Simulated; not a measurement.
## Sr2GaSbO6 (I4/m): the HSE06 gap against the k mesh of the hybrid

Aim: see how gap, energy and time of Sr2GaSbO6 (I4/m) follow the k mesh of the hybrid.

Method: DFT, HSE06, plane waves, PAW; PAW set soft_1.

Most raw output is cut from this account.

## Step 1: The structure

Symmetry: I4/m, No. 87, tetragonal system. The conventional cell has a = 5.595 Å, b = 5.595 Å, c = 8.106 Å, α = 90.00°, β = 90.00°, γ = 90.00°. Sr has 12 O at 2.61 to 3.07 Å nearest. Nearest to Ga lie 6 O at 2.00 to 2.04 Å. Nearest to Sb lie 6 O at 2.01 Å. Nearest to O lie 1 Ga at 2.00 Å and 1 Sb at 2.01 Å and 4 Sr at 2.61 to 3.07 Å. O has 1 Sb at 2.01 Å and 1 Ga at 2.04 Å and 4 Sr at 2.80 Å nearest. Farther neighbours and most contacts between anions are not listed.

The cell and positions are those that the Materials Project relaxed with its own functionals (PBE, PBE+U or r2SCAN), kept fixed. Spin-orbit coupling is left out unless a step names it.

## Step 2: k mesh of the hybrid: 2×2×2

Contents of input.yaml:

```yaml
crystal:
  lattice:
    - [-2.797294, 2.797294, 4.052986]
    - [2.797294, -2.797294, 4.052986]
    - [2.797294, 2.797294, -4.052986]
  atoms:
    - { symbol: Sr, position: [0.75, 0.25, 0.5] }
    - { symbol: Sr, position: [0.25, 0.75, 0.5] }
    - { symbol: Ga, position: [0.0, 0.0, 0.0] }
    - { symbol: Sb, position: [0.5, 0.5, 0.0] }
    - { symbol: O, position: [0.791948, 0.708613, 0.500561] }
    - { symbol: O, position: [0.291387, 0.791948, 0.083335] }
    - { symbol: O, position: [0.708613, 0.208052, 0.916665] }
    - { symbol: O, position: [0.208052, 0.291387, 0.499439] }
    - { symbol: O, position: [0.747908, 0.747908, 0.0] }
    - { symbol: O, position: [0.252092, 0.252092, 0.0] }
kpoints:
  mp_grid: { grid: [2, 2, 2] }
  band_path:
    path:
      - [0.0, 0.0, 0.0]
      - [0.0, 0.0, 0.5]
      - [0.25, 0.25, 0.25]
      - [0.0, 0.5, 0.0]
      - [0.5, 0.5, -0.5]
      - [0.36908746, 0.63091254, -0.36908746]
      - [-0.36908746, 0.36908746, 0.36908746]
      - [-0.23817492, 0.23817492, 0.5]
      - [0.0, 0.0, 0.1666666667]
    npoints: 1
hamiltonian:
  xc: hse06
  pseudopotentials: { kind: paw, paw: { folder: soft_1 } }
scf:
  occupations: { method: fixed }
  n_extra_bands: 7
output:
  eigenvalues: true
```

Launch:

```sh
$ dft run input.yaml --threads 24 --pin off --max-ram 82944MiB --backend cuda --events-out ev --progress --plain --runs-dir out --devices 1 --max-vram 78GiB
```

Wall time 4 s (1 × NVIDIA GB200 (shared by 2 runs) with 24 threads of Arm Neoverse V2, shared host); peak memory 1.2 GiB; 17 s of CPU time.

This step gave:

```yaml
gap: 2.839 eV
valence_top_at: M
conduction_bottom_at: Γ
least_direct_gap: 2.843 eV
exact_exchange_fraction: 0.25
```

The gap is indirect, with the least direct gap 0.005 eV higher.

## Step 3: k mesh of the hybrid: 4×4×4

Edit input.yaml of step 2 so:

```diff
@@ -17,3 +17,3 @@
 kpoints:
-  mp_grid: { grid: [2, 2, 2] }
+  mp_grid: { grid: [4, 4, 4] }
   band_path:
```

Elapsed: 7.7 s, on 1 × NVIDIA GB200 (shared by 2 runs) with 24 threads; peak memory 1.5 GiB.

Numbers from this step:

```
gap                  : 2.824 eV
valence top at       : k = (0.000, 0.000, 0.167)
conduction bottom at : Γ
least direct gap     : 2.827 eV
```

The gap is 2.824 eV, −0.015 eV from the run before at this level.

## Step 4: k mesh of the hybrid: 6×6×6

Edit input.yaml of step 3 so:

```diff
@@ -17,3 +17,3 @@
 kpoints:
-  mp_grid: { grid: [4, 4, 4] }
+  mp_grid: { grid: [6, 6, 6] }
   band_path:
```

It took 17 s on 1 × NVIDIA GB200 (shared by 2 runs) with 24 threads; peak memory 2.2 GiB; 3.5 min of CPU time.

Numbers from this step:

```
gap                  : 2.824 eV
valence top at       : k = (0.000, 0.000, 0.167)
conduction bottom at : Γ
least direct gap     : 2.827 eV
```

The gap is 2.824 eV, as in the run before at this level.

## Step 5: The series

Differences are against the last row; a negative gap means that bands overlap, and a run with a band path holds that path's time. Times are wall times on 1 × NVIDIA GB200 (shared by 2 runs) with 24 threads of Arm Neoverse V2, shared host, good to a factor of about two.

```csv
k mesh of the hybrid,gap (eV),direct gap (eV),gap error (eV),energy error (meV/atom),irreducible k,time
2×2×2,2.839,2.843,+0.015,+19.0,4,4 s
4×4×4,2.824,2.827,+0.0004,+0.1,14,7.7 s
6×6×6,2.824,2.827,+0.000,+0.0,36,17 s
```

## Step 6: What came out

- 2×2×2: 2.839 eV
- 4×4×4: 2.824 eV
- 6×6×6: 2.824 eV

**Reading.** The gap holds to 0.02 eV from 2×2×2 on, the cheapest setting tried. At 2×2×2 the gap is off by +0.015 eV and the energy by +19 meV/atom. The gap is read over the mesh and added points near the edges, so meshes differ mainly through the density and, for a hybrid, the exchange operator.

[Paths, hosts, dates, memory and timing lines, banners, echoed tables and standing remarks are left out of the program output.]

[Logs are printed without paths, hosts, clocks, repeated set-up lines and the standing remarks that a program may print on its own settings, such as how far it seeks lower states.]

[Runs of the session that timed out or met a known fault of the program may be left out.]

[Cells called generated may have been cut or substituted from an entry of the Crystallography Open Database or the Materials Project.]

[Hosts, paths, dates, database ids (printed as entryN), source tags and the programs' standing remarks are cut or masked in the printed files.]
